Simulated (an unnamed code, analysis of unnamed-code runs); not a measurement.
## V_K centre in CaF2: hyperfine coupling against experiment

How near does this set-up come to the measured hyperfine coupling? Subject: V_K centre in CaF2. Set-up: PBE, 24-site cell, PBE lattice, 420 eV, k: the single point 1/4 1/4 1/4 then 2x2x2 shifted 0.5 0.5 0.5, no spin. The model is a cell of 24 host atoms. The isotropic coupling follows from the spin density at the nucleus, the nuclear g-factor and the total spin.

Measured beforehand: 19F of the F2- molecule, contact part, printed as 267 G: 748.3 MHz, by EPR (spin resonance) (quoted in “Geometry and charge distribution of H centres in the fluorite structure”, 1981, S Parker, K S Song, C R A Catlow and A M Stoneham, quoting earlier work (1974)). The runs below try to reproduce this.

Calculated with the unnamed code; plane-wave PAW DFT, PBE; relaxation of all atoms of a defect supercell.

**1. The structure**

The cell holds 24 atoms: 8 Ca and 16 F. Cell: a = 7.793 Å, b = 7.793 Å, c = 7.793 Å, α = 60.0°, β = 60.0°, γ = 60.0°. It derives from CaF2 (space group Fm-3m). Nearest the centre at fractional (0.250, 0.250, 0.500): F3 at 0.99 Å, F5 at 0.99 Å, Ca16 at 1.95 Å, Ca10 at 1.95 Å, F8 at 3.08 Å, F14 at 3.08 Å, F12 at 3.08 Å, F15 at 3.08 Å. The cell carries charge +1.

The host's primitive cell comes from a first run (plane-wave PAW DFT, PBE; relaxation of the host's cell and atoms): vectors of 3.896, 3.896 and 3.896 Å. That is 13.94 Å³ an atom, 2.7 % over the diffraction cell's volume. The supercell is built on it.

**2. Relaxation, charge +1**

Every later number rests on the structure around the defect, so the atoms are relaxed at the host's lattice first.

relax/input.yaml reads:

```yaml
relax:
  f_tol: 0.02
  max_steps: 80
  escape_saddle: false
crystal:
  lattice:
    - [0.0, 5.51043522, 5.51043522]
    - [5.51043522, 0.0, 5.51043522]
    - [5.51043522, 5.51043522, 0.0]
  atoms:
    - { symbol: Ca, position: [0.0, 0.0, 0.0] }
    - { symbol: F, position: [0.125, 0.125, 0.125] }
    - { symbol: F, position: [0.339567227, 0.339567227, 0.410432773] }
    - { symbol: Ca, position: [0.0, 0.0, 0.5] }
    - { symbol: F, position: [0.160432773, 0.160432773, 0.589567227] }
    - { symbol: F, position: [0.375, 0.375, 0.875] }
    - { symbol: Ca, position: [0.0, 0.5, 0.0] }
    - { symbol: F, position: [0.125, 0.625, 0.125] }
    - { symbol: F, position: [0.375, 0.875, 0.375] }
    - { symbol: Ca, position: [0.0, 0.5, 0.5] }
    - { symbol: F, position: [0.125, 0.625, 0.625] }
    - { symbol: F, position: [0.375, 0.875, 0.875] }
    - { symbol: Ca, position: [0.5, 0.0, 0.0] }
    - { symbol: F, position: [0.625, 0.125, 0.125] }
    - { symbol: F, position: [0.875, 0.375, 0.375] }
    - { symbol: Ca, position: [0.5, 0.0, 0.5] }
    - { symbol: F, position: [0.625, 0.125, 0.625] }
    - { symbol: F, position: [0.875, 0.375, 0.875] }
    - { symbol: Ca, position: [0.5, 0.5, 0.0] }
    - { symbol: F, position: [0.625, 0.625, 0.125] }
    - { symbol: F, position: [0.875, 0.875, 0.375] }
    - { symbol: Ca, position: [0.5, 0.5, 0.5] }
    - { symbol: F, position: [0.625, 0.625, 0.625] }
    - { symbol: F, position: [0.875, 0.875, 0.875] }
total_charge: 1
basis:
  ecutwfc: 420
  xc_grid: 2
hamiltonian:
  xc: pbe
kpoints:
  mp_grid: { grid: [1, 1, 1], shift: [0.25, 0.25, 0.25] }
scf:
  occupations: { method: fermi_dirac, width: 0.01 }
  max_iter: 80
output:
  forces: true
checkpoint:
  write: "../relax.run"
  compress: false
  write_wavefunctions: true
  write_every: 100000
```

Started as:

```console
$ dft run input.yaml --threads 2 --pin off --max-ram 3768MiB --backend cpu --events-out ev --progress --plain --runs-dir out
```

Numbers of over 12 decimals in the logs are rounded to 6 here.

The program printed:

```text
[... repeated set-up lines and file paths are left out, and long positions are rounded to six places ...]
Engine: dft, aarch64-unknown-linux-gnu
Pseudopotentials: kind: paw
Pseudopotential: Ca, paw, valence charge 10, recommended cutoff 420 eV (normal), Ca.paw
Pseudopotential: F, paw, valence charge 7, recommended cutoff 420 eV (normal), F.paw
Functional definition: PBE
  parameter kappa = 0.804
  parameter beta = 0.066725
  exchange = pbe_x(kappa = kappa, mu = beta*pi^2/3)
  correlation = pbe_c(beta = beta)
Crystal: 24 atoms, lattice volume = 334.648 Å³
Basis set: ecut = 420 eV, 6567 PW (Γ), exchange–correlation on 108×108×108 points (8 copies of the dense FFT grid, shifted against one another)
Bands: 120, of which v1, the nominal top of the filled ones, is band 96 counted from 1 (95 counted from 0)
Symmetry: 4 space group operations
k-points: 1
Non-local potential: Ca, projectors of the file, l = 0: 3, l = 1: 2, l = 2: 2
Non-local potential: F, projectors of the file, l = 0: 2, l = 1: 2, l = 2: 1
PAW form: soft (Blöchl's): semilocal exchange-correlation on the pseudo side does not see the compensation charge
PAW one-centre angular grid: Ca, 110 points (default); XC on 64 Gauss nodes
PAW one-centre angular grid: F, 110 points (default); XC on 64 Gauss nodes
Initial density: superposition of atomic densities (neutral atoms scaled as one to the charged cell's electrons: chi_scale 0, normalization atom), corrected by the library's trained network
Initial wavefunctions: pseudopotential atomic-orbital guess
Functional: x = pbe(κ = 0.804, μ = 0.219515), c = pbe(β = 0.066725)
SCF iter   1: F=—  HF=-27521.207603 eV  |F-HF|=—  |Δ(HF+E_count)|=         —  Δρ=3.71e-2  dr2=4.33e0  ethr=1.77e-3  ⟨swp⟩=13.0  Hψ=722  notcnv=0
preconditioner: auto → LDOS  [insulator: Δε(μ)=6.553 eV  Ē_g=18.080 eV  σ=0.010 eV  W_gap=0.50  n_scr=64 (ndim 8)  ℏωp=26.9 eV  f_vac=0.127  D(μ)=50.00/eV (n_scr^D=820)  ε∞_Penn≈3.2  β→1.0]
SCF iter   2: F=—  HF=-27520.672099 eV  |F-HF|=—  |Δ(HF+E_count)|=   5.36e-1  Δρ=3.38e-2  dr2=3.61e0  ethr=1.77e-3  ⟨swp⟩=3.0  Hψ=220  notcnv=0  defer=20
SCF iter   3: F=—  HF=-27520.469544 eV  |F-HF|=—  |Δ(HF+E_count)|=   2.03e-1  Δρ=2.99e-2  dr2=3.04e0  ethr=1.77e-3  ⟨swp⟩=2.0  Hψ=217  notcnv=0  defer=20
SCF iter   4: F=—  HF=-27520.369434 eV  |F-HF|=—  |Δ(HF+E_count)|=   1.00e-1  Δρ=2.52e-2  dr2=2.16e0  ethr=1.59e-3  ⟨swp⟩=2.0  Hψ=104  notcnv=0  defer=20
SCF iter   5: F=—  HF=-27520.278173 eV  |F-HF|=—  |Δ(HF+E_count)|=   9.13e-2  Δρ=1.92e-2  dr2=1.34e0  ethr=1.13e-3  ⟨swp⟩=3.0  Hψ=146  notcnv=0  defer=18
SCF iter   6: F=—  HF=-27520.322971 eV  |F-HF|=—  |Δ(HF+E_count)|=   4.48e-2  Δρ=2.09e-2  dr2=1.52e0  ethr=7.03e-4  ⟨swp⟩=3.0  Hψ=109  notcnv=0  defer=18
SCF iter   7: F=—  HF=-27520.258653 eV  |F-HF|=—  |Δ(HF+E_count)|=   6.43e-2  Δρ=1.27e-2  dr2=5.62e-1  ethr=7.03e-4  ⟨swp⟩=2.0  Hψ=141  notcnv=0  defer=19
SCF iter   8: F=—  HF=-27520.278072 eV  |F-HF|=—  |Δ(HF+E_count)|=   1.94e-2  Δρ=1.36e-2  dr2=6.73e-1  ethr=2.94e-4  ⟨swp⟩=2.0  Hψ=104  notcnv=0  defer=20
SCF iter   9: F=—  HF=-27520.252743 eV  |F-HF|=—  |Δ(HF+E_count)|=   2.53e-2  Δρ=2.71e-3  dr2=2.59e-2  ethr=2.94e-4  ⟨swp⟩=2.0  Hψ=104  notcnv=0  defer=20
SCF iter  10: F=—  HF=-27520.260147 eV  |F-HF|=—  |Δ(HF+E_count)|=   7.40e-3  Δρ=9.32e-3  dr2=3.08e-1  ethr=1.35e-5  ⟨swp⟩=2.0  Hψ=190  notcnv=0  defer=20
SCF iter  11: F=—  HF=-27520.249993 eV  |F-HF|=—  |Δ(HF+E_count)|=   1.02e-2  Δρ=1.53e-3  dr2=8.53e-3  ethr=1.35e-5  ⟨swp⟩=2.0  Hψ=152  notcnv=0  defer=20
SCF iter  12: F=—  HF=-27520.247521 eV  |F-HF|=—  |Δ(HF+E_count)|=   2.47e-3  Δρ=6.71e-4  dr2=1.97e-3  ethr=4.47e-6  ⟨swp⟩=1.0  Hψ=100  notcnv=0  defer=20
SCF iter  13: F=—  HF=-27520.247403 eV  |F-HF|=—  |Δ(HF+E_count)|=   1.19e-4  Δρ=4.50e-4  dr2=8.22e-4  ethr=1.03e-6  ⟨swp⟩=1.0  Hψ=100  notcnv=0  defer=20
SCF iter  14: F=—  HF=-27520.247303 eV  |F-HF|=—  |Δ(HF+E_count)|=   9.96e-5  Δρ=2.25e-4  dr2=2.15e-4  ethr=4.30e-7  ⟨swp⟩=2.0  Hψ=106  notcnv=0  defer=20
SCF iter  15: F=—  HF=-27520.247279 eV  |F-HF|=—  |Δ(HF+E_count)|=   2.36e-5  Δρ=9.69e-5  dr2=3.44e-5  ethr=1.12e-7  ⟨swp⟩=1.0  Hψ=100  notcnv=0  defer=20
SCF iter  16: F=-27520.247273 eV  HF=-27520.247278 eV  |F-HF|=5.01e-6  |Δ(HF+E_count)|=   1.73e-6  Δρ=3.53e-5  dr2=5.66e-6  ethr=5.24e-9  ⟨swp⟩=3.0  Hψ=323  notcnv=0
SCF 1 converged in 16 iterations: F = -27520.247273 eV  dr2 = 5.66e-6
  greatest PAW one-centre occupation: 0.995 electrons in one spin orbital (limit 2), on the Ca atom at site 15 (counted from 0), in its partial waves of l = 0
relax step   1: F+E_penalty+E_count = -27520.24727263 eV  Δ(F+E_penalty+E_count) = +0.000e0 eV  max|allowed force component| = 3.149e0 eV/Å  Δτ_max = 0.0000 Å  (16 SCF iters, dr2 threshold 1.00e-5 eV, accepted)
[... the SCF cycles and remarks between the steps are left out from here to the last step ...]
relax step   2: F+E_penalty+E_count = -27520.87739255 eV  Δ(F+E_penalty+E_count) = -6.301e-1 eV  max|allowed force component| = 1.264e0 eV/Å  Δτ_max = 0.1197 Å  (12 SCF iters, dr2 threshold 1.00e-4 eV, accepted)
relax step   3: F+E_penalty+E_count = -27521.21646306 eV  Δ(F+E_penalty+E_count) = -3.391e-1 eV  max|allowed force component| = 4.474e-1 eV/Å  Δτ_max = 0.2000 Å  (16 SCF iters, dr2 threshold 9.99e-5 eV, accepted)
relax step   4: F+E_penalty+E_count = -27521.27455190 eV  Δ(F+E_penalty+E_count) = -5.809e-2 eV  max|allowed force component| = 1.052e-2 eV/Å  Δτ_max = 0.0757 Å  (11 SCF iters, dr2 threshold 2.51e-5 eV, accepted)
iter 1 solved again at ethr=1.06e-8 eV; its pass at ethr=3.10e-3 eV (dr2=2.02e-5 eV) is discarded
SCF iter   1: F=—  HF=-27521.276948 eV  |F-HF|=—  |Δ(HF+E_count)|=         —  Δρ=6.72e-5  dr2=2.03e-5  ethr=1.06e-8  ⟨swp⟩=1.0  Hψ=333  notcnv=0  defer=20
SCF iter   2: F=—  HF=-27521.274570 eV  |F-HF|=—  |Δ(HF+E_count)|=   2.38e-3  Δρ=6.38e-5  dr2=1.72e-5  ethr=1.06e-8  ⟨swp⟩=2.0  Hψ=196  notcnv=0  defer=20
SCF iter   3: F=—  HF=-27521.274570 eV  |F-HF|=—  |Δ(HF+E_count)|=   2.12e-7  Δρ=6.29e-5  dr2=1.48e-5  ethr=8.99e-9  ⟨swp⟩=1.0  Hψ=100  notcnv=0  defer=20
SCF iter   4: F=—  HF=-27521.274569 eV  |F-HF|=—  |Δ(HF+E_count)|=   9.36e-7  Δρ=9.25e-5  dr2=1.10e-5  ethr=7.76e-9  ⟨swp⟩=1.0  Hψ=100  notcnv=0  defer=20
SCF iter   5: F=—  HF=-27521.274567 eV  |F-HF|=—  |Δ(HF+E_count)|=   2.18e-6  Δρ=3.22e-5  dr2=1.99e-6  ethr=5.76e-9  ⟨swp⟩=1.0  Hψ=100  notcnv=0  defer=20
SCF iter   6: F=—  HF=-27521.274568 eV  |F-HF|=—  |Δ(HF+E_count)|=   6.30e-7  Δρ=1.24e-5  dr2=5.11e-7  ethr=1.04e-9  ⟨swp⟩=2.0  Hψ=191  notcnv=0  defer=20
SCF iter   7: F=—  HF=-27521.274568 eV  |F-HF|=—  |Δ(HF+E_count)|=   1.07e-8  Δρ=9.39e-6  dr2=3.17e-7  ethr=2.68e-10  ⟨swp⟩=2.0  Hψ=123  notcnv=0  defer=20
SCF iter   8: F=—  HF=-27521.274568 eV  |F-HF|=—  |Δ(HF+E_count)|=   1.86e-8  Δρ=1.00e-5  dr2=2.64e-7  ethr=1.66e-10  ⟨swp⟩=1.0  Hψ=100  notcnv=0  defer=20
SCF iter   9: F=—  HF=-27521.274568 eV  |F-HF|=—  |Δ(HF+E_count)|=   2.72e-8  Δρ=6.94e-6  dr2=1.97e-7  ethr=1.38e-10  ⟨swp⟩=1.0  Hψ=100  notcnv=0  defer=20
SCF iter  10: F=-27521.274568 eV  HF=-27521.274568 eV  |F-HF|=5.99e-8  |Δ(HF+E_count)|=   8.21e-9  Δρ=3.81e-6  dr2=6.77e-8  ethr=5.24e-11  ⟨swp⟩=2.0  Hψ=320  notcnv=0
SCF 5 converged in 10 iterations: F = -27521.274568 eV  dr2 = 6.77e-8
relax step   5: F+E_penalty+E_count = -27521.27456763 eV  Δ(F+E_penalty+E_count) = -1.573e-5 eV  max|allowed force component| = 1.120e-2 eV/Å  Δτ_max = 0.0000 Å  (10 SCF iters, accepted)
NSCF: frozen V_eff on 1 k-points
the band table was solved once a step of the walk had ended and its energy, with any forces and stress, was formed, with the checks that follow a solve (572 applications of the Hamiltonian). They found nothing against the state; [...]
SCF converged after 10 iterations
Free energy (F): -27521.274568 eV
Harris-Foulkes:  -27521.274568 eV  (|F-HF|=5.99e-8)
Internal energy: -27521.247535 eV  (E = F + TS)
E sigma→0 (E₀):  -27521.261051 eV
Entropy (-TS):   -0.027033 eV (-1.126 meV/atom)
Fermi energy:    2.817260 eV
--- Per-component energies (eV) ---
  E_band       = -1560.569624
  E_kinetic    = 5527.559187
  E_local      = -14461.098578  (includes V_loc(G=0)·N_el)
  E_nonlocal   = 1679.078336
  E_hartree    = 5138.251703
  E_xc         = -2379.995127
  E_vxc        = -3012.390793  (∫ρ·V_xc dr)
  E_paw        = -10072.824261  (= ΣΔE_a)
  E_vpaw       = -1570.252306  (= ΣTr[D̂ρ^β])
  E_aug_tail   = 0.032581  (compensation charges beyond the density's cutoff)
  E_ewald      = -12952.251376
  E_smearing   = -0.027033  (= −TS)
  E_closure    = -0.000000  (closes the sum)
  E_deformation_potential = 14.677890  (in the stress; not in F)
  Σ components = -27521.274568   (vs F -27521.274568, Δ=0.00e0)
--- Forces (eV/Å), atoms counted from 1 ---
  atom   1  Ca     0.00663955     0.00663955    -0.00195921
  atom   2  F     -0.00537657    -0.00537657    -0.00920636
  atom   3  F      0.00197317     0.00197317     0.00540194
  atom   4  Ca    -0.00044855    -0.00044855     0.01120337
  atom   5  F     -0.00197317    -0.00197317    -0.00540194
  atom   6  F      0.00537657     0.00537657     0.00920636
  atom   7  Ca    -0.00645627     0.00645627     0.00000000
  atom   8  F      0.00365790     0.00272106    -0.00696028
  atom   9  F      0.00468941    -0.00111109     0.00998435
  atom  10  Ca     0.00108515    -0.00108515     0.00000000
  atom  11  F     -0.00468941     0.00111109    -0.00998435
  atom  12  F     -0.00365790    -0.00272106     0.00696028
  atom  13  Ca     0.00645627    -0.00645627     0.00000000
  atom  14  F      0.00272106     0.00365790    -0.00696028
  atom  15  F     -0.00111109     0.00468941     0.00998435
  atom  16  Ca    -0.00108515     0.00108515     0.00000000
  atom  17  F      0.00111109    -0.00468941    -0.00998435
  atom  18  F     -0.00272106    -0.00365790     0.00696028
  atom  19  Ca    -0.00663955    -0.00663955     0.00195921
  atom  20  F      0.00495887     0.00495887    -0.00856641
  atom  21  F      0.00602463     0.00602463     0.00736716
  atom  22  Ca     0.00044855     0.00044855    -0.01120337
  atom  23  F     -0.00602463    -0.00602463    -0.00736716
  atom  24  F     -0.00495887    -0.00495887     0.00856641
  max |Σ_I F_I| component: 1.73e-18 eV/Å
--- Band table (eV) ---
  k-point 0: bands = ["-33.0157", "-32.9954", "-32.9909", "-32.9895", [... 112 left out ...] "12.7405", "12.9661", "12.9661", "12.9663"]
--- Relaxed structure (5 steps of the walk, 5 accepted, 0 SCFs on fresh bases) ---
  F+E_penalty+E_count = -27521.27456763 eV   max|allowed force component| = 1.120e-2 eV/Å
  atoms:
    - { symbol: Ca, position: [8.307222852307028e-5, 8.307222852307028e-5, -0.000292] }
    - { symbol: F, position: [0.125001, 0.125001, 0.125275] }
    - { symbol: F, position: [0.375052, 0.375052, 0.375342] }
    - { symbol: Ca, position: [-0.000200, -0.000200, 0.500191] }
    - { symbol: F, position: [0.124948, 0.124948, 0.624658] }
    - { symbol: F, position: [0.374999, 0.374999, 0.874725] }
    - { symbol: Ca, position: [-0.000161, 0.500161, 5.551115123125783e-17] }
    - { symbol: F, position: [0.125219, 0.624713, 0.124592] }
    - { symbol: F, position: [0.375322, 0.874611, 0.375300] }
    - { symbol: Ca, position: [7.034841211389642e-5, 0.499930, 0.5] }
    - { symbol: F, position: [0.124678, 0.625389, 0.624700] }
    - { symbol: F, position: [0.374781, 0.875287, 0.875408] }
    - { symbol: Ca, position: [0.500161, -0.000161, 5.551115123125783e-17] }
    - { symbol: F, position: [0.624713, 0.125219, 0.124592] }
    - { symbol: F, position: [0.874611, 0.375322, 0.375300] }
    - { symbol: Ca, position: [0.499930, 7.034841211389642e-5, 0.5] }
    - { symbol: F, position: [0.625389, 0.124678, 0.624700] }
    - { symbol: F, position: [0.875287, 0.374781, 0.875408] }
    - { symbol: Ca, position: [0.499917, 0.499917, 0.000292] }
    - { symbol: F, position: [0.625020, 0.625020, 0.124373] }
    - { symbol: F, position: [0.875000, 0.875000, 0.374652] }
    - { symbol: Ca, position: [0.500200, 0.500200, 0.499809] }
    - { symbol: F, position: [0.625000, 0.625000, 0.625348] }
    - { symbol: F, position: [0.874980, 0.874980, 0.875627] }
```

The job ended after 30 s (2 threads of Arm Neoverse N1, shared host; peak memory 0.54 GiB).

The run converged, but on settings that a careful run would not use, so its numbers are not the defect's.

**3. Contact spin densities**

The relaxed structure is kept, and the final numbers are taken at the final level and k-points.

This step: plane-wave PAW DFT, PBE; single point of a defect supercell.

point/input.yaml reads:

```yaml
crystal:
  lattice:
    - [0.0, 5.51043522, 5.51043522]
    - [5.51043522, 0.0, 5.51043522]
    - [5.51043522, 5.51043522, 0.0]
  atoms:
    - { symbol: Ca, position: [8.3072e-05, 8.3072e-05, -0.000292206] }
    - { symbol: F, position: [0.125000637, 0.125000637, 0.125275364] }
    - { symbol: F, position: [0.37505234, 0.37505234, 0.375342317] }
    - { symbol: Ca, position: [-0.00019997, -0.00019997, 0.500191074] }
    - { symbol: F, position: [0.12494766, 0.12494766, 0.624657683] }
    - { symbol: F, position: [0.374999363, 0.374999363, 0.874724636] }
    - { symbol: Ca, position: [-0.000160793, 0.500160793, 0.0] }
    - { symbol: F, position: [0.125219064, 0.624712547, 0.124592233] }
    - { symbol: F, position: [0.375321685, 0.874611496, 0.375299857] }
    - { symbol: Ca, position: [7.0348e-05, 0.499929652, 0.5] }
    - { symbol: F, position: [0.124678315, 0.625388504, 0.624700143] }
    - { symbol: F, position: [0.374780936, 0.875287453, 0.875407767] }
    - { symbol: Ca, position: [0.500160793, -0.000160793, 0.0] }
    - { symbol: F, position: [0.624712547, 0.125219064, 0.124592233] }
    - { symbol: F, position: [0.874611496, 0.375321685, 0.375299857] }
    - { symbol: Ca, position: [0.499929652, 7.0348e-05, 0.5] }
    - { symbol: F, position: [0.625388504, 0.124678315, 0.624700143] }
    - { symbol: F, position: [0.875287453, 0.374780936, 0.875407767] }
    - { symbol: Ca, position: [0.499916928, 0.499916928, 0.000292206] }
    - { symbol: F, position: [0.625020415, 0.625020415, 0.124373192] }
    - { symbol: F, position: [0.874999843, 0.874999843, 0.374651718] }
    - { symbol: Ca, position: [0.50019997, 0.50019997, 0.499808926] }
    - { symbol: F, position: [0.625000157, 0.625000157, 0.625348282] }
    - { symbol: F, position: [0.874979585, 0.874979585, 0.875626808] }
total_charge: 1
basis:
  ecutwfc: 420
  xc_grid: 2
hamiltonian:
  xc: pbe
kpoints:
  mp_grid: { grid: [2, 2, 2], shift: [0.5, 0.5, 0.5] }
scf:
  occupations: { method: fermi_dirac, width: 0.01 }
  max_iter: 80
output:
  forces: true
  efg: {}
  eigenvalues: true
checkpoint:
  read: "../relax.run"
```

The program printed:

```text
[...]
Crystal: 24 atoms, lattice volume = 334.648 Å³
Basis set: ecut = 420 eV, 6567 PW (Γ), exchange–correlation on 108×108×108 points (8 copies of the dense FFT grid, shifted against one another)
Bands: 120, of which v1, the nominal top of the filled ones, is band 96 counted from 1 (95 counted from 0)
[... 1 set-up line as in the run before ...]
[...]
k-points: 3 of 8
[...]
Stability of the state it starts from, as read at its close in the unpolarized treatment: not read negative (Ritz values of 1 − χ₀K, real part plus size of imaginary part, from 1.0 to 1.8, by its mixing steps under the symmetry group of the SCF that read it)
[...]
SCF iter   1: F=—  HF=-27521.375448 eV  |F-HF|=—  |Δ(HF+E_count)|=         —  Δρ=5.01e-4  dr2=5.88e-4  ethr=1.25e-7  ⟨swp⟩=7.3  Hψ=3261  notcnv=0
[...]
electrostatic potential = -737.290946 V   contact ρ = none
  atom  10  Ca V_zz =    +0.047719   η = 0.7995   by run symmetry: allowed
            electrostatic potential = -2213.645907 V   contact ρ = none
  atom  11  F  V_zz =    -0.048959   η = 0.2412   by run symmetry: allowed
            electrostatic potential = -737.290946 V   contact ρ = none
  [... 4 lines on atoms farther from the defect left out ...]
  atom  14  F  V_zz =    -0.052935   η = 0.1527   by run symmetry: allowed
            electrostatic potential = -737.291452 V   contact ρ = none
  atom  15  F  V_zz =    -0.048959   η = 0.2412   by run symmetry: allowed
            electrostatic potential = -737.290946 V   contact ρ = none
  atom  16  Ca V_zz =    +0.047719   η = 0.7995   by run symmetry: allowed
            electrostatic potential = -2213.645907 V   contact ρ = none
  atom  17  F  V_zz =    -0.048959   η = 0.2412   by run symmetry: allowed
            electrostatic potential = -737.290946 V   contact ρ = none
  [... 14 lines on atoms farther from the defect left out ...]
--- Band table (eV) ---
[...]
[... further k-points left out ...]
[key lines of the parts left out:]
SCF converged after 5 iterations
Free energy (F): -27521.372738 eV
Fermi energy:    2.785853 eV
```

The job ended after 11 s (2 threads; peak memory 0.75 GiB; 21 s of CPU time).

The run converged, but on settings that a careful run would not use, so its numbers are not the defect's.

**4. Outcome**

The chain ended without the wanted quantity: no spin polarisation for an open shell.

[Logs are printed without paths, hosts, clocks, repeated set-up lines and the standing remarks that a program may print on its own settings, such as how far it seeks lower states.]

[Hosts, paths, dates, database ids (printed as entryN), source tags and the programs' standing remarks are cut or masked in the printed files.]

[For some hosts the program warned that the k-mesh of the response run may be too coarse for force constants and the static dielectric constant; such warnings are not shown here.]
